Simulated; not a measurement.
# Band gap of SrZrO3 (P4mm) from density functionals to GW

What gap does each level of theory give for SrZrO3 (P4mm), and in what time?

Method: density functionals, hybrids and G0W0, plane waves, PAW.

### Step 1. The structure

The structure is tetragonal, space group P4mm (No. 99). Conventional cell: a = 4.177 Å, b = 4.177 Å, c = 4.275 Å, α = 90.00°, β = 90.00°, γ = 90.00°. Nearest to Sr lie 12 O at 2.68 to 3.34 Å. Zr has 6 O at 2.03 to 2.25 Å nearest. O has 2 Zr at 2.03 to 2.25 Å and 4 Sr at 2.97 Å nearest. Nearest to O lie 2 Zr at 2.10 Å and 4 Sr at 2.68 to 3.34 Å. Farther neighbours and most contacts between anions are not listed.

The cell and positions are those that the Materials Project relaxed with its own functionals (PBE, PBE+U or r2SCAN), kept fixed.

The logs state that the PAW files were generated under PBE.

### Step 2. LDA on the 6×6×6 mesh

Levels along a band path and on the mesh show where this functional puts the band edges.

This step: DFT, LDA, plane waves, PAW; PAW set soft_1.

Contents of input.yaml:

```yaml
crystal:
  lattice:
    - [4.176861, 0.0, 0.0]
    - [0.0, 4.176861, 0.0]
    - [0.0, 0.0, 4.274988]
  atoms:
    - { symbol: Sr, position: [0.5, 0.5, 0.558984] }
    - { symbol: Zr, position: [0.0, 0.0, 0.004599] }
    - { symbol: O, position: [0.0, 0.0, 0.479002] }
    - { symbol: O, position: [0.5, 0.0, 0.950708] }
    - { symbol: O, position: [0.0, 0.5, 0.950708] }
kpoints:
  mp_grid: { grid: [6, 6, 6] }
  band_path:
    path:
      - [[0.0, 0.0, 0.0], [0.0, 0.5, 0.0], [0.5, 0.5, 0.0], [0.0, 0.0, 0.0], [0.0, 0.0, 0.5], [0.0, 0.5, 0.5], [0.5, 0.5, 0.5], [0.0, 0.0, 0.5]]
      - [[0.0, 0.5, 0.0], [0.0, 0.5, 0.5]]
      - [[0.5, 0.5, 0.0], [0.5, 0.5, 0.5]]
    npoints: 10
hamiltonian:
  xc: lda
  pseudopotentials: { kind: paw, paw: { folder: soft_1 }, xc_functional: pbe }
scf:
  occupations: { method: fermi_dirac, width: 0.02 }
  n_extra_bands: 5
output:
  eigenvalues: true
  write_density: true
  write_potential: true
  elf: true
  volumetric_format: npy
```

Run with:

```sh
$ dft run input.yaml --threads 3 --pin off --max-ram 92160MiB --backend cuda --events-out ev --progress --plain --runs-dir out --devices 1 --max-vram 13GiB
```

Numbers of over 12 decimals in the logs are rounded to 6 here.

Log:

```text
scf.n_extra_bands = 5 over 20 filled bands (N_el = 40.0): the run solves 25 bands
GPUs: using 1 of 1 available (devices: 1).
Engine: dft, x86_64-unknown-linux-gnu
Pseudopotentials: kind: paw
Pseudopotential: Sr, paw, valence charge 10, recommended cutoff 420 eV (normal), soft_1/Sr.paw
Pseudopotential: Zr, paw, valence charge 12, recommended cutoff 420 eV (normal), soft_1/Zr.paw
Pseudopotential: O, paw, valence charge 6, recommended cutoff 420 eV (normal), soft_1/O.paw
Functional definition: SPW92
  exchange = slater_x
  correlation = pw_c
device memory: the entry about to start is reckoned to put 1.7 GiB on a device that reports 35.5 GiB free (of which the cap on the GPU budget leaves the run 13.0 GiB)
GPU FFT provider: cuFFT
GPU libraries: cuBLAS 13.8.2, cuFFT 12.4.0, cuSOLVER 12.3.4
Crystal: 5 atoms, lattice volume = 74.582 Å³
Basis set: ecut = 420 eV, 1407 PW (Γ)
Bands: 25, of which v1, the nominal top of the filled ones, is band 20 counted from 1 (19 counted from 0)
Symmetry: 8 space group operations
Space group: P4mm (ITA 99), of the structure as read, at distance tolerance 4.2e-5 Å
k-points: 40 of 216 (time reversal used)
Non-local potential: Sr, projectors of the file, l = 0: 3, l = 1: 2, l = 2: 2
Non-local potential: Zr, projectors of the file, l = 0: 3, l = 1: 2, l = 2: 2, l = 3: 1
Non-local potential: O, projectors of the file, l = 0: 2, l = 1: 2, l = 2: 1
PAW form: soft (Blöchl's): semilocal exchange-correlation on the pseudo side does not see the compensation charge
PAW frozen core: Sr, regenerated for the run's functional, and the local potential with it (the file was generated under x = pbe(κ = 0.804, μ = 0.219515), c = pbe(β = 0.066725))
PAW frozen core: Zr, regenerated for the run's functional, and the local potential with it (the file was generated under x = pbe(κ = 0.804, μ = 0.219515), c = pbe(β = 0.066725))
PAW frozen core: O, regenerated for the run's functional, and the local potential with it (the file was generated under x = pbe(κ = 0.804, μ = 0.219515), c = pbe(β = 0.066725))
PAW one-centre angular grid: Sr, 110 points (default); XC on 64 Gauss nodes
PAW one-centre angular grid: Zr, 590 points (default); XC on 64 Gauss nodes
PAW one-centre angular grid: O, 110 points (default); XC on 64 Gauss nodes
Initial density: superposition of atomic densities (chi_scale 0.1, normalization cell, long waves kept (reshape's long-wave potential 0.00 eV rms))
Initial wavefunctions: pseudopotential atomic-orbital guess
GPU buffer pool allocated for 27000 grid points (all kernels)
GPU transforms: local potential and band sums: pruned to the plane-wave sphere, on 27×27×30
Functional: x = slater, c = lda
SCF iter   1: F=—  HF=-9197.164117 eV  |F-HF|=—  |Δ(HF+E_count)|=         —  Δρ=5.82e-2  dr2=1.91e0  ethr=3.10e-3  ⟨swp⟩=9.4  Hψ=6183  notcnv=0
preconditioner: auto → Resta (q_TF=auto, 2.459 Å⁻¹)  ε∞=4.4  [insulator: Δε(μ)=2.618 eV  Ē_g=12.849 eV  σ=0.020 eV  W_gap=1.00  n_scr=18 (ndim 8)  ℏωp=23.6 eV  f_vac=0.000  D(μ)=0.00/eV (n_scr^D=0)  ε∞_Penn≈4.4]
SCF iter   2: F=—  HF=-9196.810090 eV  |F-HF|=—  |Δ(HF+E_count)|=   3.54e-1  Δρ=2.54e-2  dr2=5.49e-1  ethr=3.10e-3  ⟨swp⟩=2.9  Hψ=2040  notcnv=0  defer=40
SCF iter   3: F=—  HF=-9196.725902 eV  |F-HF|=—  |Δ(HF+E_count)|=   8.42e-2  Δρ=1.40e-2  dr2=1.34e-1  ethr=1.37e-3  ⟨swp⟩=2.6  Hψ=1694  notcnv=0  defer=40
SCF iter   4: F=—  HF=-9196.700215 eV  |F-HF|=—  |Δ(HF+E_count)|=   2.57e-2  Δρ=3.29e-3  dr2=6.20e-3  ethr=3.34e-4  ⟨swp⟩=2.8  Hψ=1942  notcnv=0  defer=40
SCF iter   5: F=—  HF=-9196.702035 eV  |F-HF|=—  |Δ(HF+E_count)|=   1.82e-3  Δρ=3.64e-3  dr2=8.03e-3  ethr=1.55e-5  ⟨swp⟩=2.2  Hψ=1979  notcnv=0  defer=40
SCF iter   6: F=—  HF=-9196.700391 eV  |F-HF|=—  |Δ(HF+E_count)|=   1.64e-3  Δρ=3.00e-4  dr2=5.96e-5  ethr=1.55e-5  ⟨swp⟩=2.0  Hψ=1626  notcnv=0  defer=40
SCF iter   7: F=—  HF=-9196.700465 eV  |F-HF|=—  |Δ(HF+E_count)|=   7.39e-5  Δρ=5.13e-5  dr2=2.80e-6  ethr=1.49e-7  ⟨swp⟩=2.4  Hψ=1800  notcnv=0  defer=40
SCF iter   8: F=—  HF=-9196.700465 eV  |F-HF|=—  |Δ(HF+E_count)|=   1.12e-8  Δρ=1.20e-5  dr2=1.40e-7  ethr=7.00e-9  ⟨swp⟩=2.4  Hψ=1659  notcnv=0  defer=40
SCF iter   9: F=-9196.700465 eV  HF=-9196.700465 eV  |F-HF|=3.22e-9  |Δ(HF+E_count)|=   5.17e-9  Δρ=2.73e-6  dr2=6.57e-9  ethr=2.50e-10  ⟨swp⟩=9.8  Hψ=3250  notcnv=0
SCF 1 converged in 9 iterations: F = -9196.700465 eV  dr2 = 6.57e-9
[...]
device memory: the entry about to start is reckoned to put 2.2 GiB on a device that reports 35.5 GiB free (of which the cap on the GPU budget leaves the run 13.0 GiB)
NSCF: frozen V_eff on 93 k-points, pencils in batches of 32, up to order 112
SCF converged after 9 iterations
Free energy (F): -9196.700465 eV
Harris-Foulkes:  -9196.700465 eV  (|F-HF|=3.22e-9)
Internal energy: -9196.700465 eV  (E = F + TS)
E sigma→0 (E₀):  -9196.700465 eV
Fermi energy:    9.613900 eV
--- Per-component energies (eV) ---
  E_band       = -208.043808
  E_kinetic    = 1049.315657
  E_local      = -2375.529353  (includes V_loc(G=0)·N_el)
  E_nonlocal   = 475.103134
  E_hartree    = 763.637604
  E_xc         = -539.516335
  E_vxc        = -611.116688  (∫ρ·V_xc dr)
  E_paw        = -5904.916581  (= ΣΔE_a)
  E_vpaw       = -273.092558  (= ΣTr[D̂ρ^β])
  E_aug_tail   = 0.002312  (compensation charges beyond the density's cutoff)
  E_ewald      = -2665.752204
  E_core_change = 0.955299  (= ΣΔE_core)
  E_smearing   = -0.000000  (= −TS)
  E_closure    = 0.000000  (closes the sum)
  Σ components = -9196.700465   (vs F -9196.700465, Δ=0.00e0)
--- Band table (eV; the first three rows and the last of 40) ---
  k-point 0: bands = [... 16 lower, 6.9692, 7.4430, 7.4430, 7.6127, 11.2035, 11.7890, 11.7890, 12.0404, ... 1 higher]
  k-point 1: bands = [... 16 lower, 6.7405, 6.9713, 7.5053, 7.5053, 11.2761, 12.2318, 12.2318, 12.5593, ... 1 higher]
  k-point 2: bands = [... 16 lower, 6.4291, 6.4429, 7.5501, 7.5501, 11.4365, 13.1670, 13.1670, 13.7480, ... 1 higher]
  k-point 39: bands = [... 16 lower, 4.8691, 7.8388, 7.9694, 7.9694, 14.0866, 14.0866, 14.2663, 14.2988, ... 1 higher]
```

Elapsed: 9.6 s, on 1 × NVIDIA H100 80GB HBM3 (shared by 6 runs) with 3 threads of AMD EPYC 7R13 (Zen 3), shared host; peak memory 0.94 GiB.

Reading the cycles: dr2 is the Hartree energy of the density residual (eV), the measure of convergence; HF is the Harris–Foulkes estimate of the energy, which meets the free energy F at convergence.

Numbers from this step:

| Item | Value |
| --- | --- |
| filled bands | 20 |
| gap | 3.223 eV |
| valence top at | R |
| conduction bottom at | Γ |
| least direct gap | 3.591 eV |

Over mesh and path the gap is 3.223 eV, from k = (0.000, 0.500, 0.500) to k = Γ. The least direct gap found is 3.591 eV, at k = Γ.

### Step 3. LDA+SOC on the 6×6×6 mesh

This run has two-component orbitals with spin-orbit coupling.

This step: DFT, LDA with spin-orbit coupling, plane waves, PAW; PAW set soft_1.

input.yaml, the sections that differ from step 2:

```yaml
kpoints:
  mp_grid: { grid: [6, 6, 6] }
  band_path:
    path:
      - [0.0, 0.0, 0.0]
      - [0.0, 0.5, 0.0]
      - [0.5, 0.5, 0.0]
      - [0.0, 0.0, 0.5]
      - [0.0, 0.5, 0.5]
      - [0.5, 0.5, 0.5]
    npoints: 1
hamiltonian:
  xc: lda
  pseudopotentials: { kind: paw_fr, paw: { folder: soft_1 }, xc_functional: pbe }
scf:
  occupations: { method: fixed }
  n_extra_bands: 10
magnetization:
  noncollinear: true
  spin_orbit: true
# crystal, output: as in step 2
```

Log:

```text
[...]
GPUs: using 1 of 1 available (devices: 1).
[...]
non-collinear run that drives no moment, with spin-orbit: no starting moment large enough to seed its density (crystal.atoms[].spin), no starting occupations that ask for one, no magnetisation constraint and no magnetic field, so the semilocal B_xc is pinned to zero
[...]
GPU FFT provider: cuFFT
GPU libraries: cuBLAS 13.8.2, cuFFT 12.4.0, cuSOLVER 12.3.4
Crystal: 5 atoms, lattice volume = 74.582 Å³
Basis set: ecut = 420 eV, 1407 PW (Γ)
Bands: 50, of which v1, the nominal top of the filled ones, is band 40 counted from 1 (39 counted from 0)
Symmetry: 8 space group operations + 8 with time reversal
[...]
k-points: 40 of 216 (time reversal used)
Projection manifold: j_resolved (fully-relativistic pseudo-atomic orbitals)
[...]
GPU buffer pool allocated for 27000 grid points (all kernels)
[...]
Absolute magnetization: 0.0000 μB (∫|m|)
  site 0: m = (+0.0000, +0.0000, +0.0000) μB, |m| = 0.0000 μB  (R = 1.10 Å)
  site 1: m = (+0.0000, +0.0000, +0.0000) μB, |m| = 0.0000 μB  (R = 0.84 Å)
  site 2: m = (+0.0000, +0.0000, +0.0000) μB, |m| = 0.0000 μB  (R = 0.84 Å)
  site 3: m = (+0.0000, +0.0000, +0.0000) μB, |m| = 0.0000 μB  (R = 0.87 Å)
  site 4: m = (+0.0000, +0.0000, +0.0000) μB, |m| = 0.0000 μB  (R = 0.87 Å)
Free energy (F): -9198.118637 eV
[...]
Internal energy: -9198.118637 eV  (E = F + TS)
E sigma→0 (E₀):  -9198.118637 eV
Fermi energy:    7.977375 eV
[...]
--- Band table (eV; the first three rows and the last of 40) ---
  k-point 0: bands = [... 36 lower, 7.4701, 7.4701, 7.6184, 7.6184, 11.1997, 11.1997, 11.7573, 11.7573, ... 6 higher]
  k-point 1: bands = [... 36 lower, 7.4675, 7.4675, 7.5390, 7.5390, 11.2730, 11.2730, 12.2001, 12.2001, ... 6 higher]
  k-point 2: bands = [... 36 lower, 7.5029, 7.5029, 7.5912, 7.5912, 11.4339, 11.4339, 13.1331, 13.1331, ... 6 higher]
  k-point 39: bands = [... 36 lower, 7.9610, 7.9610, 7.9719, 7.9719, 14.0813, 14.0813, 14.0865, 14.0865, ... 6 higher]
[key lines of the parts left out:]
SCF converged after 9 iterations
Magnetization: |M| = 0.0000 μB,  M = (+0.0000, +0.0000, +0.0000) μB
```

The job ended after 15 s (1 × NVIDIA H100 80GB HBM3 (shared by 6 runs) with 3 threads; peak memory 1 GiB; 26 s of CPU time).

Numbers from this step:

- gap: 3.222 eV
- valence top at: R
- conduction bottom at: Γ
- least direct gap: 3.581 eV

Over mesh and listed points the gap is 3.222 eV, from k = (0.000, 0.500, 0.500) to k = Γ. The least direct gap found is 3.581 eV, at k = Γ. LDA+SOC against LDA: 3.222 − 3.223 = −0.001 eV, with the same mesh, set of files (read in its fully relativistic form for the spin-orbit run) and cutoff, and both edges at the same k points. The spin-orbit run sees mesh and listed points alone, so its gap is an upper bound: the coupling can move an edge off these points, the more so as this crystal has no centre of inversion, and the change over the zone, its sign included where it is small, is not known.

### Step 4. HSE06 on the 4×4×4 mesh

HSE06 mixes in a quarter of exact exchange at short range.

This step: DFT, HSE06, plane waves, PAW; PAW set soft_1.

input.yaml: that of step 3 with these lines changed.

```diff
@@ -12,3 +12,3 @@
 kpoints:
-  mp_grid: { grid: [6, 6, 6] }
+  mp_grid: { grid: [4, 4, 4] }
   band_path:
@@ -23,15 +23,8 @@
 hamiltonian:
-  xc: lda
-  pseudopotentials: { kind: paw_fr, paw: { folder: soft_1 }, xc_functional: pbe }
+  xc: hse06
+  pseudopotentials: { kind: paw, paw: { folder: soft_1 } }
 scf:
   occupations: { method: fixed }
-  n_extra_bands: 10
-magnetization:
-  noncollinear: true
-  spin_orbit: true
+  n_extra_bands: 5
 output:
   eigenvalues: true
-  write_density: true
-  write_potential: true
-  elf: true
-  volumetric_format: npy
```

Log:

```text
[...]
GPUs: using 1 of 1 available (devices: 1).
[...]
davidson cushion auto → on  (no smearing: the cushion is to keep the highest requested band from converging to the state above it; pin scf.eigensolver.cushion to override)
[...]
GPU FFT provider: cuFFT
GPU libraries: cuBLAS 13.8.2, cuFFT 12.4.0, cuSOLVER 12.3.4
Crystal: 5 atoms, lattice volume = 74.582 Å³
Basis set: ecut = 420 eV, 1407 PW (Γ)
[...]
Fermi energy:    7.352978 eV
[...]
--- Band table (eV; the first three rows and the last of 18) ---
  k-point 0: bands = [... 16 lower, 6.2752, 6.7526, 6.7526, 6.8823, 12.1898, 12.7645, 12.7645, 13.1001, ... 1 higher]
  k-point 1: bands = [... 16 lower, 5.8829, 5.8829, 6.8243, 6.8243, 12.3472, 13.7124, 13.7124, 14.1943, ... 1 higher]
  k-point 2: bands = [... 16 lower, 5.6071, 5.6396, 6.8437, 6.8437, 12.5284, 14.8170, 14.8170, 15.5939, ... 1 higher]
  k-point 17: bands = [... 16 lower, 4.0583, 7.2051, 7.3398, 7.3398, 15.1829, 15.1829, 15.3682, 15.5018, ... 1 higher]
[key lines of the parts left out:]
Free energy (F): -9443.683417 eV
```

Elapsed: 22 s, on 1 × NVIDIA H100 80GB HBM3 (shared by 6 runs) with 3 threads; peak memory 1.3 GiB; 22 s of CPU time.

Numbers from this step:

```
gap                     : 4.837 eV
valence top at          : R
conduction bottom at    : Γ
least direct gap        : 5.308 eV
exact-exchange fraction : 0.25
```

Over mesh and listed points the gap is 4.837 eV, from k = (0.000, 0.500, 0.500) to k = Γ. The least direct gap found is 5.308 eV, at k = Γ. HSE06 against LDA: 4.837 − 3.223 = +1.614 eV. The runs also differ in mesh (6×6×6 and 4×4×4), so how much of this comes from the functional alone is not known.

### Step 5. PBE0 on the 4×4×4 mesh

PBE0 mixes in a quarter of exact exchange at all distances.

This step: DFT, PBE0, plane waves, PAW; PAW set soft_1.

input.yaml: that of step 4 with these lines changed.

```diff
@@ -23,3 +23,3 @@
 hamiltonian:
-  xc: hse06
+  xc: pbe0
   pseudopotentials: { kind: paw, paw: { folder: soft_1 } }
```

Log:

```text
[...]
GPUs: using 1 of 1 available (devices: 1).
[...]
GPU FFT provider: cuFFT
GPU libraries: cuBLAS 13.8.2, cuFFT 12.4.0, cuSOLVER 12.3.4
Crystal: 5 atoms, lattice volume = 74.582 Å³
Basis set: ecut = 420 eV, 1407 PW (Γ)
Bands: 25, of which v1, the nominal top of the filled ones, is band 20 counted from 1 (19 counted from 0)
Symmetry: 8 space group operations
[...]
k-points: 18 of 64 (time reversal used)
[...]
Fermi energy:    6.956323 eV
[...]
--- Band table (eV; the first three rows and the last of 18) ---
  k-point 0: bands = [... 16 lower, 5.8817, 6.3643, 6.3643, 6.4925, 12.5524, 13.1298, 13.1298, 13.4324, ... 1 higher]
  k-point 1: bands = [... 16 lower, 5.4812, 5.4812, 6.4343, 6.4343, 12.7114, 14.0894, 14.0894, 14.5380, ... 1 higher]
  k-point 2: bands = [... 16 lower, 5.1988, 5.2290, 6.4519, 6.4519, 12.8945, 15.2059, 15.2059, 15.9581, ... 1 higher]
  k-point 17: bands = [... 16 lower, 3.6380, 6.8106, 6.9449, 6.9449, 15.5531, 15.5531, 15.7357, 15.8834, ... 1 higher]
[key lines of the parts left out:]
Free energy (F): -9443.494181 eV
```

Run time: 27 s. Hardware: 1 × NVIDIA H100 80GB HBM3 (shared by 6 runs) with 3 threads; peak memory 1.3 GiB; 24 s of CPU time.

This step gave:

| Item | Value |
| --- | --- |
| gap | 5.596 eV |
| valence top at | R |
| conduction bottom at | Γ |
| least direct gap | 6.060 eV |
| exact-exchange fraction | 0.25 |

Over mesh and listed points the gap is 5.596 eV, from k = (0.000, 0.500, 0.500) to k = Γ. The least direct gap found is 6.060 eV, at k = Γ. PBE0 against HSE06: 5.596 − 4.837 = +0.759 eV, with the same mesh, files and cutoff, and both edges at the same k points.

### Step 6. G0W0@LDA, 4×4×4 mesh, 590 empty bands, screening to 230 eV, PAW set soft_1 files

G0W0 replaces the xc potential by a self-energy built once from the orbitals of the start. Levels are corrected in the window of bands that the input names, at points of the mesh.

This step: G0W0 on LDA, plane waves, PAW; PAW set soft_1.

Contents of input.yaml:

```yaml
crystal:
  lattice:
    - [4.176861, 0.0, 0.0]
    - [0.0, 4.176861, 0.0]
    - [0.0, 0.0, 4.274988]
  atoms:
    - { symbol: Sr, position: [0.5, 0.5, 0.558984] }
    - { symbol: Zr, position: [0.0, 0.0, 0.004599] }
    - { symbol: O, position: [0.0, 0.0, 0.479002] }
    - { symbol: O, position: [0.5, 0.0, 0.950708] }
    - { symbol: O, position: [0.0, 0.5, 0.950708] }
kpoints:
  mp_grid: { grid: [4, 4, 4] }
hamiltonian:
  xc: lda
  pseudopotentials: { kind: paw, paw: { folder: soft_1 }, xc_functional: pbe }
scf:
  occupations: { method: fixed }
gw:
  n_empty_bands: 590
  ecut_chi: 230.0
  qp_bands: [v2, c2]
  qp_kpoints: band_edges
  screening: { model: contour_deformation }
```

Log:

```text
GPUs: using 1 of 1 available (devices: 1).
[...]
GPU FFT provider: cuFFT
GPU libraries: cuBLAS 13.8.2, cuFFT 12.4.0, cuSOLVER 12.3.4
Crystal: 5 atoms, lattice volume = 74.582 Å³
Basis set: ecut = 420 eV, 1407 PW (Γ)
Bands: 25, of which v1, the nominal top of the filled ones, is band 20 counted from 1 (19 counted from 0)
Symmetry: 8 space group operations
[...]
k-points: 18 of 64 (time reversal used)
[...]
1    22     12.6859   -11.2853    -5.0734   -17.5311  0.7868    13.8758    13.8582  root
[...]
17    19      7.9710   -25.3463     4.1365   -20.4852  0.7371     7.2389     7.2465  root
    17    20      7.9710   -25.3463     4.1365   -20.4852  0.7371     7.2389     7.2465  root
    17    21     14.0868    -8.1417    -4.7535   -14.0400  0.8094    15.2476    15.2316  root
    17    22     14.0868    -8.1417    -4.7535   -14.0400  0.8094    15.2476    15.2316  root
[key lines of the parts left out:]
SCF converged after 8 iterations
Free energy (F): -9196.697716 eV
Fermi energy:    7.982274 eV
```

It took 57 s on 1 × NVIDIA H100 80GB HBM3 (shared by 6 runs) with 3 threads; peak memory 2.5 GiB.

This step gave:

| Property | Result |
| --- | --- |
| bands summed | 610 |
| RPA ε∞ on this mesh (eigenvalues) | 4.379, 4.391, 4.391 |
| plane waves in the screening matrix | 603 |
| G0W0 gap over the corrected points | 5.071 eV |
| k of the valence top | 0, -0.5, -0.5 |
| k of the conduction bottom | 0, 0, 0 |
| starting gap on the mesh | 3.220 eV |
| Z at the valence top | 0.7372 |
| Z at the conduction bottom | 0.8080 |
| least direct G0W0 gap over the corrected points | 5.494 eV |

Over 15 of 18 irreducible mesh points the G0W0 gap is 5.071 eV, from k = (0.000, -0.500, -0.500) to k = Γ. The LDA gap of this run on the mesh is 3.220 eV. The two states that bound the G0W0 gap lie that far apart at the start, so the correction of the gap is 5.071 − 3.220 = +1.851 eV.

(Continued in part 2 of 2.)

[Paths, hosts, dates, memory and timing lines, banners, echoed tables and standing remarks are left out of the program output.]

[Logs are printed without paths, hosts, clocks, repeated set-up lines and the standing remarks that a program may print on its own settings, such as how far it seeks lower states.]

[Runs of the session that timed out or met a known fault of the program may be left out.]

[Cells called generated may have been cut or substituted from an entry of the Crystallography Open Database or the Materials Project.]

[Hosts, paths, dates, database ids (printed as entryN), source tags and the programs' standing remarks are cut or masked in the printed files.]

[Where an RPA ε∞ is given, it is that of the G0W0 mesh and is not shown converged in it. Names of k-points follow the symmetry that the program found, which can be lower than the space group named. Band edges on a path are those of the sampled points; other points can move an edge, and change direct to indirect where valleys lie close.]

[Hybrid gaps are those of their k-mesh and are not shown converged in it.]
